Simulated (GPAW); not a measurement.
# Calculated records

### A 7-layer slab of Ti(0001): simulated STM images

The cell holds 7 atoms: 7 Ti. Its edges and angles: a = 2.950 Å, b = 2.950 Å, c = 30.054 Å, α = 90.0°, β = 90.0°, γ = 60.0°. Vacuum lies along c.

```
Ti
1.0
     2.95000    0.00000    0.00000
     1.47500    2.55477    0.00000
     0.00000    0.00000   30.05380
Ti
7
Direct
  0.00000 0.00000 0.26619
  0.66667 0.66667 0.34413
  0.00000 0.00000 0.42206
  0.66667 0.66667 0.49944
  0.00000 0.00000 0.57599
  0.66667 0.66667 0.65549
  0.00000 0.00000 0.72775
```

| Quantity | Value |
| --- | --- |
| method | GPAW, PAW setups; slab in vacuum (and 1 further level or step) |
| program | GPAW 26.7.0 |
| settings of one run | mode pw, cutoff 400 eV, PBE, k mesh (12, 12), fermi-dirac smearing, smearing width 0.1 eV, nbands 160, dipole on, probe 5.8 Å, height 4 Å, STM (-0.5, 0.5) V |
| cost | 3 runs, 38 min in all on 1 thread of AMD EPYC 9R14 (Zen 4), shared host (the runs of this entry) |
| notes | The images are of Tersoff-Hamann type: an s-wave tip, no tip-sample forces, heights closer than in a microscope. The runs had no spin polarisation, so a magnetic state, which thin layers of d-metal atoms can have, wasn’t tested. The in-plane lattice was kept as typed, which isn’t the functional’s own and leaves some strain; spin-orbit coupling and temperature are left out. |
| work function, upper and lower face | 4.378 and 4.418 eV |
| dipole along the normal | 0.00156 e Å |
| corrugation at -0.5 V | 0.0206 Å |
| corrugation at 0.5 V | 0.0625 Å |

The corrugation at constant current is largest at 0.5 V, where the tip height varies by 0.062 Å over the cell. Negative sample bias images filled states, positive bias empty ones. The measured value for polycrystalline Ti, which weights the faces of low work function, is 4.33 eV (as compiled in "Anisotropic work function of elemental crystals", 2019, arxiv:1902.07811); the relaxed upper face lies 0.048 eV over it with PBE. Measured work functions scatter by a tenth of an eV or more between methods.

[Logs are printed without paths, hosts, clocks, repeated set-up lines and the standing remarks that a program may print on its own settings, such as how far it seeks lower states.]

[Hosts, paths, dates, database ids (printed as entryN), source tags and the programs' standing remarks are cut or masked in the printed files.]
